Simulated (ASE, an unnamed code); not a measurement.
# CsAsH2O4 (Fdd2) (128 atoms): geometry optimisation

Wanted: the relaxed structure of CsAsH2O4 (Fdd2) (128 atoms) and its electronic structure.

Program: the unnamed code. Level of theory: Kohn-Sham DFT, PBE+D4, PAW (set soft_2), plane waves. Results are calculated unless marked as measured.

**1. The starting structure**

The cell holds 128 atoms: 16 Cs, 32 H, 16 As and 64 O. Cell: a = 11.103 Å, b = 11.516 Å, c = 15.740 Å, α = 90.0°, β = 90.0°, γ = 90.0°. It derives from CsAsH2O4 (Fdd2), repeated 1×1×2. CsAsH2O4, space group Fdd2, structure from the Crystallography Open Database, 1 x 1 x 2 conventional cells; every coordinate displaced by a Gaussian of 0.02 Å; bonds to H set to neutron lengths (C-H 1.089, N-H 1.015, O-H 0.983, B-H 1.19 Å) where the listed ones are shorter.

What the set-up can't give: The Brillouin zone is sampled at Γ only, in a cell whose shortest periodic width is 11 Å. No spin–orbit coupling is included, so levels derived from the heavy atoms are approximate.

**2. Single point at the start**

A single point comes first, to see the forces before anything moves.

input.yaml reads:

```yaml
crystal:
  lattice:
    - [11.103, 0.0, 0.0]
    - [0.0, 11.516, 0.0]
    - [0.0, 0.0, 15.74]
  atoms:
    - { symbol: Cs, position: [0.7518, 0.24929, 0.49442] }
    - { symbol: Cs, position: [0.25142, 0.7466, 0.49392] }
    - { symbol: Cs, position: [0.00227, 0.00065, 0.1188] }
    - { symbol: Cs, position: [0.499, 0.50261, 0.11842] }
    - { symbol: Cs, position: [0.74687, 0.75115, 0.24598] }
    - { symbol: Cs, position: [0.25434, 0.24951, 0.24464] }
    - { symbol: Cs, position: [0.00047, 0.50095, 0.36666] }
    - { symbol: Cs, position: [0.49959, 0.99934, 0.36838] }
    - { symbol: H, position: [0.92832, 0.2917, 0.18296] }
    - { symbol: H, position: [0.06877, 0.71023, 0.18264] }
    - { symbol: H, position: [0.18212, 0.96102, 0.30781] }
    - { symbol: H, position: [0.32025, 0.53878, 0.30753] }
    - { symbol: H, position: [0.92875, 0.79181, 0.43402] }
    - { symbol: H, position: [0.07065, 0.20832, 0.43317] }
    - { symbol: H, position: [0.18027, 0.45976, 0.05787] }
    - { symbol: H, position: [0.32056, 0.04111, 0.05784] }
    - { symbol: H, position: [0.42758, 0.28982, 0.43449] }
    - { symbol: H, position: [0.57028, 0.71071, 0.43277] }
    - { symbol: H, position: [0.68166, 0.95799, 0.0572] }
    - { symbol: H, position: [0.81991, 0.53409, 0.05713] }
    - { symbol: H, position: [0.42742, 0.78935, 0.18386] }
    - { symbol: H, position: [0.57009, 0.21065, 0.18203] }
    - { symbol: H, position: [0.67927, 0.45666, 0.30962] }
    - { symbol: H, position: [0.81996, 0.04314, 0.31012] }
    - { symbol: As, position: [0.24971, 0.24947, 0.00077] }
    - { symbol: As, position: [0.74982, 0.7503, 0.00017] }
    - { symbol: As, position: [0.50013, 0.99971, 0.12704] }
    - { symbol: As, position: [0.99855, 0.50068, 0.12531] }
    - { symbol: As, position: [0.2477, 0.75127, 0.24975] }
    - { symbol: As, position: [0.75068, 0.24841, 0.25137] }
    - { symbol: As, position: [0.49871, 0.50044, 0.37597] }
    - { symbol: As, position: [0.99685, 0.9997, 0.37596] }
    [... 90 atom lines left out ...]
    - { symbol: O, position: [0.6176, 0.02664, 0.56286] }
    - { symbol: O, position: [0.88279, 0.47076, 0.56392] }
    - { symbol: O, position: [0.37229, 0.72228, 0.68904] }
    - { symbol: O, position: [0.63094, 0.27066, 0.68956] }
    - { symbol: O, position: [0.61901, 0.52636, 0.81454] }
    - { symbol: O, position: [0.87804, 0.972, 0.81432] }
kpoints:
  mp_grid: { grid: [1, 1, 1] }
hamiltonian:
  xc: pbe
  dispersion: d4
scf:
  occupations: { method: fermi_dirac, width: 0.05 }
output:
  forces: true
  stress: true
  populations: intrinsic
  dos:
    method: { smearing: { sigma: 0.15 } }
    de: 0.1
    projected: { site_lists: { As: [As], Cs: [Cs], H: [H], O: [O] } }
  eigenvalues: true
```

On the command line:

```sh
$ dft run input.yaml --threads 4 --pin off --max-ram 8192MiB --backend cpu --events-out ev --progress --plain --runs-dir out
```

Numbers of over 12 decimals in the logs are rounded to 6 here.

Output:

```text
Engine: dft, aarch64-unknown-linux-gnu
Pseudopotentials: kind: paw
Pseudopotential: Cs, paw, valence charge 9, recommended cutoff 420 eV (normal), Cs.paw
Pseudopotential: H, paw, valence charge 1, recommended cutoff 420 eV (normal), H.paw
Pseudopotential: As, paw, valence charge 15, recommended cutoff 420 eV (normal), As.paw
Pseudopotential: O, paw, valence charge 6, recommended cutoff 420 eV (normal), O.paw
[... 5 lines on functional and potentials left out ...]
Crystal: 128 atoms, lattice volume = 2012.550 Å³
Basis set: ecut = 420 eV, 39415 PW (Γ), exchange–correlation on 150×160×216 points (8 copies of the dense FFT grid, shifted against one another)
Bands: 528, of which v1, the nominal top of the filled ones, is band 400 counted from 1 (399 counted from 0)
Symmetry: 1 space group operations
Space group: P1 (ITA 1), of the structure as read, at distance tolerance 1.3e-4 Å
k-points: 1
[... 9 lines on functional and potentials left out ...]
Initial density: superposition of atomic densities (neutral atoms: chi_scale 0, normalization atom), corrected by the library's trained network
Initial wavefunctions: pseudopotential atomic-orbital guess
Functional: x = pbe(κ = 0.804, μ = 0.219515), c = pbe(β = 0.066725)
SCF iter   1: F=—  HF=-205280.426869 eV  |F-HF|=—  |Δ(HF+E_count)|=         —  Δρ=1.27e-3  dr2=1.25e-2  ethr=1.77e-3  ⟨swp⟩=5.0  Hψ=2215  notcnv=0  defer=111
preconditioner: auto → Resta (q_TF=auto, 2.339 Å⁻¹)  ε∞=2.9  [insulator: Δε(μ)=3.814 eV  Ē_g=15.173 eV  σ=0.050 eV  W_gap=1.00  n_scr=422 (ndim 8)  ℏωp=20.9 eV  f_vac=0.183  D(μ)=0.00/eV (n_scr^D=0)  ε∞_Penn≈2.9]
SCF iter   2: F=—  HF=-205280.429695 eV  |F-HF|=—  |Δ(HF+E_count)|=   2.83e-3  Δρ=6.62e-4  dr2=3.17e-3  ethr=1.56e-6  ⟨swp⟩=3.0  Hψ=1156  notcnv=0  defer=111
SCF iter   3: F=—  HF=-205280.437038 eV  |F-HF|=—  |Δ(HF+E_count)|=   7.34e-3  Δρ=2.73e-4  dr2=9.63e-4  ethr=3.97e-7  ⟨swp⟩=2.0  Hψ=724  notcnv=0  defer=111
SCF iter   4: F=—  HF=-205280.438249 eV  |F-HF|=—  |Δ(HF+E_count)|=   1.21e-3  Δρ=8.41e-5  dr2=1.29e-4  ethr=1.20e-7  ⟨swp⟩=2.0  Hψ=708  notcnv=0  defer=111
SCF iter   5: F=—  HF=-205280.438275 eV  |F-HF|=—  |Δ(HF+E_count)|=   2.58e-5  Δρ=3.36e-5  dr2=2.46e-5  ethr=1.62e-8  ⟨swp⟩=2.0  Hψ=661  notcnv=0  defer=111
SCF iter   6: F=—  HF=-205280.438490 eV  |F-HF|=—  |Δ(HF+E_count)|=   2.15e-4  Δρ=2.08e-5  dr2=8.01e-6  ethr=3.07e-9  ⟨swp⟩=2.0  Hψ=707  notcnv=0  defer=111
SCF iter   7: F=—  HF=-205280.438492 eV  |F-HF|=—  |Δ(HF+E_count)|=   1.68e-6  Δρ=6.51e-6  dr2=7.70e-7  ethr=1.00e-9  ⟨swp⟩=2.0  Hψ=718  notcnv=0  defer=111
SCF iter   8: F=—  HF=-205280.438492 eV  |F-HF|=—  |Δ(HF+E_count)|=   4.37e-7  Δρ=3.07e-6  dr2=1.63e-7  ethr=9.63e-11  ⟨swp⟩=3.0  Hψ=708  notcnv=0  defer=111
SCF iter   9: F=-205280.438493 eV  HF=-205280.438493 eV  |F-HF|=1.06e-8  |Δ(HF+E_count)|=   1.34e-7  Δρ=1.04e-6  dr2=2.14e-8  ethr=1.25e-11  ⟨swp⟩=14.0  Hψ=3123  notcnv=0
SCF 1 converged in 9 iterations: F = -205280.438493 eV  dr2 = 2.14e-8
  greatest PAW one-centre occupation: 1.000 electrons in one spin orbital (limit 2), on the As atom at site 89 (counted from 0), in its partial waves of l = 2
SCF converged after 9 iterations
Free energy (F): -205280.438493 eV
Harris-Foulkes:  -205280.438493 eV  (|F-HF|=1.06e-8)
Internal energy: -205280.438493 eV  (E = F + TS)
E sigma→0 (E₀):  -205280.438493 eV
Fermi energy:    4.820036 eV
--- Per-component energies (eV) ---
  E_band       = -8142.570096
  E_kinetic    = 15620.859623
  E_local      = -86443.529432  (includes V_loc(G=0)·N_el)
  E_nonlocal   = -7009.448650
  E_hartree    = 39240.668433
  E_xc         = -9054.891647
  E_vxc        = -9677.608445  (∫ρ·V_xc dr)
  E_paw        = -120686.171556  (= ΣΔE_a)
  E_vpaw       = 885.715850  (= ΣTr[D̂ρ^β])
  E_aug_tail   = 0.122673  (compensation charges beyond the density's cutoff)
  E_ewald      = -36934.084771
  E_disp       = -13.963165  (pairwise vdW)
  E_smearing   = -0.000000  (= −TS)
  E_closure    = -0.000000  (closes the sum)
  Σ components = -205280.438493   (vs F -205280.438493, Δ=0.00e0)
--- Forces (eV/Å), atoms counted from 1 ---
  atom   1  Cs    -0.07412068    -0.02925571    -0.11358516
  atom   2  Cs    -0.07677117     0.11310906    -0.13541075
  atom   3  Cs    -0.04636672     0.02607643    -0.15348607
  atom   4  Cs     0.04445580    -0.06765549    -0.07612375
  atom   5  Cs     0.03891287    -0.03754453    -0.21822883
  atom   6  Cs    -0.12027799     0.01867261    -0.16122767
  atom   7  Cs     0.01479870    -0.02780570    -0.05153695
  atom   8  Cs     0.00065667     0.00563821    -0.01891926
  atom   9  H      0.83850301     0.75963189     0.21382794
  atom  10  H     -0.48252883    -0.76505944     0.25587988
  atom  11  H     -0.00048617    -0.33040340     0.36623014
  atom  12  H     -0.24903340     0.38376043     0.30321367
  atom  13  H      0.30529994     0.28383396     0.38489756
  atom  14  H     -0.32961565    -0.15931907     0.24375937
[...]
atom 127  O      1.50791965     1.38650020    -1.82944342
  atom 128  O     -0.58621522    -1.02306884    -1.24551228
  max |Σ_I F_I| component: 6.42e-5 eV/Å
--- Stress (GPa, compression-positive) ---
        5.835472       0.504018       0.457794
        0.504018      -0.196752       0.268394
        0.457794       0.268394       2.102679
  P = ⅓ Tr σ = 2.5805 GPa (25.805 kbar)
--- Band table (eV) ---
  k-point 0: bands = ["-33.0211", "-33.0211", "-33.0113", "-32.9924", [... 512 levels ...], "12.2350", "12.2571", "12.2666", "12.3183", "12.3580", "12.3679", "12.3791", "12.3821", "12.3926", "12.4054", "12.4271", "12.4517"]
--- intrinsic populations: 128 sites ---
  site symbol       q [e]
     0     Cs      8.1307
     1     Cs      8.1298
     2     Cs      8.1299
[...]
127      O      6.8335
  spilling = -0.000000 (of n_electrons = 800.000000)
```

Elapsed: 85 s, on 4 threads of Arm Neoverse N1, shared host; peak memory 3 GiB; 5.5 min of CPU time.

The run gave:

- free energy: -205280.4385 eV
- free energy per atom: -1603.7534 eV/atom
- SCF cycles: 9
- pressure: 2.58 GPa
- r.m.s. force component: 1.27 eV/Å
- longest force: 6.195 eV/Å
- Fermi energy: 4.82 eV
- gap (highest filled to lowest empty level): 3.776 eV

The r.m.s. force component of 1.3 eV/Å and the pressure of 2.6 GPa set the starting point.

Length of the force by element:

```tsv
element	coordination	atoms	mean length of the force (eV/Å)	spread	least	most
As	all	16	4.52	0.758	3.21	6.20
Cs	all	16	0.143	0.0565	0.0198	0.225
H	all	32	1.01	0.581	0.311	2.64
O	all	64	1.70	0.915	0.339	4.15
```

**3. Relaxation**

The atoms are relaxed in the fixed cell, aiming at the force tolerance of the input.

input.yaml, the sections that differ from step 2:

```yaml
output:
  forces: true
relax:
  f_tol: 0.05
  max_steps: 200
# crystal, kpoints, hamiltonian, scf: as in step 2
```

Output:

```text
[...]
Crystal: 128 atoms, lattice volume = 2012.550 Å³
Basis set: ecut = 420 eV, 39415 PW (Γ), exchange–correlation on 150×160×216 points (8 copies of the dense FFT grid, shifted against one another)
Bands: 528, of which v1, the nominal top of the filled ones, is band 400 counted from 1 (399 counted from 0)
Symmetry: 1 space group operations
[...]
k-points: 1
[...]
SCF iter   1: F=—  HF=-205280.426868 eV  |F-HF|=—  |Δ(HF+E_count)|=         —  Δρ=1.27e-3  dr2=1.25e-2  ethr=1.77e-3  ⟨swp⟩=5.0  Hψ=2215  notcnv=0  defer=111
[...]
SCF iter   6: F=-205280.438489 eV  HF=-205280.438490 eV  |F-HF|=1.67e-6  |Δ(HF+E_count)|=   1.41e-5  Δρ=2.06e-5  dr2=7.84e-6  ethr=3.08e-9  ⟨swp⟩=2.0  Hψ=1567  notcnv=0
SCF 1 converged in 6 iterations: F = -205280.438489 eV  dr2 = 7.84e-6
[...]
relax step   1: F+E_penalty+E_count = -205280.43848865 eV  Δ(F+E_penalty+E_count) = +0.000e0 eV  max|allowed force component| = 5.304e0 eV/Å  Δτ_max = 0.0000 Å  (6 SCF iters, dr2 threshold 6.25e-5 eV, accepted)
[...]
relax step   2: F+E_penalty+E_count = -205283.97461156 eV  Δ(F+E_penalty+E_count) = -3.536e0 eV  max|allowed force component| = 2.539e0 eV/Å  Δτ_max = 0.1999 Å  (7 SCF iters, dr2 threshold 1.00e-4 eV, accepted)
[...]
relax step   3: F+E_penalty+E_count = -205285.45832104 eV  Δ(F+E_penalty+E_count) = -1.484e0 eV  max|allowed force component| = 2.468e-1 eV/Å  Δτ_max = 0.2000 Å  (8 SCF iters, dr2 threshold 1.00e-4 eV, accepted)
relax step   4: F+E_penalty+E_count = -205285.71184857 eV  Δ(F+E_penalty+E_count) = -2.535e-1 eV  max|allowed force component| = 5.923e-2 eV/Å  Δτ_max = 0.1243 Å  (9 SCF iters, dr2 threshold 3.81e-6 eV, accepted)
[...]
relax step   5: F+E_penalty+E_count = -205285.72656290 eV  Δ(F+E_penalty+E_count) = -1.471e-2 eV  max|allowed force component| = 7.077e-3 eV/Å  Δτ_max = 0.0507 Å  (9 SCF iters, accepted)
SCF converged after 9 iterations
Free energy (F): -205285.726563 eV
[...]
Internal energy: -205285.726563 eV  (E = F + TS)
E sigma→0 (E₀):  -205285.726563 eV
Fermi energy:    4.500328 eV
[...]
--- Forces (eV/Å), atoms counted from 1 ---
  atom   1  Cs     0.00160178     0.00409363    -0.00249734
  atom   2  Cs     0.00002897     0.00044031    -0.00056462
  atom   3  Cs     0.00067817    -0.00065110    -0.00290843
  atom   4  Cs    -0.00164367    -0.00092174    -0.00185913
  atom   5  Cs     0.00016815    -0.00068796    -0.00131943
  atom   6  Cs     0.00002940     0.00005281    -0.00254832
  atom   7  Cs    -0.00150962     0.00025705    -0.00188179
  atom   8  Cs    -0.00119878    -0.00091965    -0.00316010
  atom   9  H     -0.00117534     0.00040130     0.00073203
  atom  10  H     -0.00236156    -0.00009568     0.00330605
  atom  11  H     -0.00223475     0.00128465     0.00185220
  atom  12  H      0.00063850     0.00220716     0.00369216
  atom  13  H     -0.00166011     0.00087834     0.00385519
  atom  14  H      0.00052584     0.00061860     0.00173002
[...]
atom 127  O      0.00127452    -0.00357321    -0.00092253
  atom 128  O      0.00087415    -0.00012364    -0.00464584
  max |Σ_I F_I| component: 7.35e-5 eV/Å
--- Relaxed structure (5 steps of the walk, 5 accepted, 0 SCFs on fresh bases) ---
  F+E_penalty+E_count = -205285.72656290 eV   max|allowed force component| = 7.077e-3 eV/Å
  atoms:
    - { symbol: Cs, position: [0.750204, 0.247735, 0.495803] }
    - { symbol: Cs, position: [0.250250, 0.748228, 0.495449] }
    - { symbol: Cs, position: [0.00124646, -0.000318539, 0.120426] }
    - { symbol: Cs, position: [0.501980, 0.499921, 0.120670] }
[...]
- { symbol: O, position: [0.876819, 0.972415, 0.811557] }
```

Wall time 4.1 min (4 threads); peak memory 2.9 GiB; 16 min of CPU time.

Step by step:

```tsv
step	energy less that of the first step (eV)	largest force component (eV/Å)
1	0.0000	5.3037
2	-3.5361	2.5386
3	-5.0198	0.2468
4	-5.2734	0.0592
5	-5.2881	0.0071
```

The atoms that moved most (Å):

```tsv
atom	dx	dy	dz	length
O126	-0.047	0.085	-0.058	0.113
H20	-0.011	0.093	0.057	0.110
O115	-0.002	-0.008	-0.105	0.105
As94	-0.039	-0.039	0.073	0.092
H21	0.078	0.025	0.036	0.090
H80	-0.073	-0.033	0.041	0.089
O59	0.022	0.044	-0.072	0.088
As29	0.053	-0.028	0.062	0.086
```

The relaxation changed the energy by -41.3 meV/atom, and atoms moved by 0.061 Å r.m.s., 0.11 Å at most.

**4. Distances and neighbours after relaxation**

Density 3.62 g/cm³, 15.72 Å³ an atom.

Pair distribution functions g(r), in bins of 0.2 Å:

```tsv
r (Å)	total	O-O	O-H	O-As	O-Cs	H-H	H-As
1.00	2.98	0.00	11.90	0.00	0.00	0.00	0.00
1.20	0.00	0.00	0.00	0.00	0.00	0.00	0.00
1.40	1.44	0.00	5.75	0.00	0.00	0.00	0.00
1.60	1.11	0.00	0.00	8.90	0.00	0.00	0.00
1.80	0.99	0.00	0.00	7.95	0.00	0.00	0.00
2.00	0.00	0.00	0.00	0.00	0.00	0.00	0.00
2.20	0.00	0.00	0.00	0.00	0.00	0.00	0.00
2.40	0.58	0.00	0.00	0.00	0.00	0.00	9.25
2.60	0.93	1.96	0.00	0.00	0.00	0.00	7.00
2.80	1.61	4.79	1.64	0.00	0.00	0.00	0.00
3.00	0.98	0.00	1.46	0.00	4.88	0.00	0.00
3.20	0.51	0.00	0.00	0.00	4.11	0.00	0.00
3.40	0.92	2.05	1.10	0.00	1.06	0.00	0.00
3.60	1.48	0.06	0.98	3.83	0.00	0.35	0.00
3.80	0.74	0.00	0.85	0.00	0.00	3.37	0.00
4.00	1.00	1.27	0.79	1.52	0.00	3.15	0.00
4.20	1.25	1.61	2.13	1.40	0.17	1.86	0.00
4.40	1.60	0.51	2.50	0.00	1.83	2.25	0.00
4.60	1.31	1.30	0.65	0.00	2.98	0.00	4.78
4.80	0.46	1.31	0.54	0.00	0.00	0.00	0.00
5.00	1.11	1.31	1.01	2.54	0.97	1.48	0.00
5.20	0.45	0.46	0.00	0.45	0.94	1.43	0.00
5.40	1.00	0.85	1.05	0.88	2.04	0.31	0.00
5.60	0.71	0.00	0.27	0.79	2.10	1.33	0.00
5.80	0.93	1.86	0.32	0.75	0.75	0.00	0.09
6.00	0.78	0.00	1.03	1.38	1.35	0.00	2.80
6.20	1.07	0.65	1.94	1.19	0.93	0.00	2.60
6.40	0.89	0.95	1.68	0.23	0.39	0.00	2.46
```

[end of part 1 of 2]

[Logs are printed without paths, hosts, clocks, repeated set-up lines and the standing remarks that a program may print on its own settings, such as how far it seeks lower states.]

[Hosts, paths, dates, database ids (printed as entryN), source tags and the programs' standing remarks are cut or masked in the printed files.]
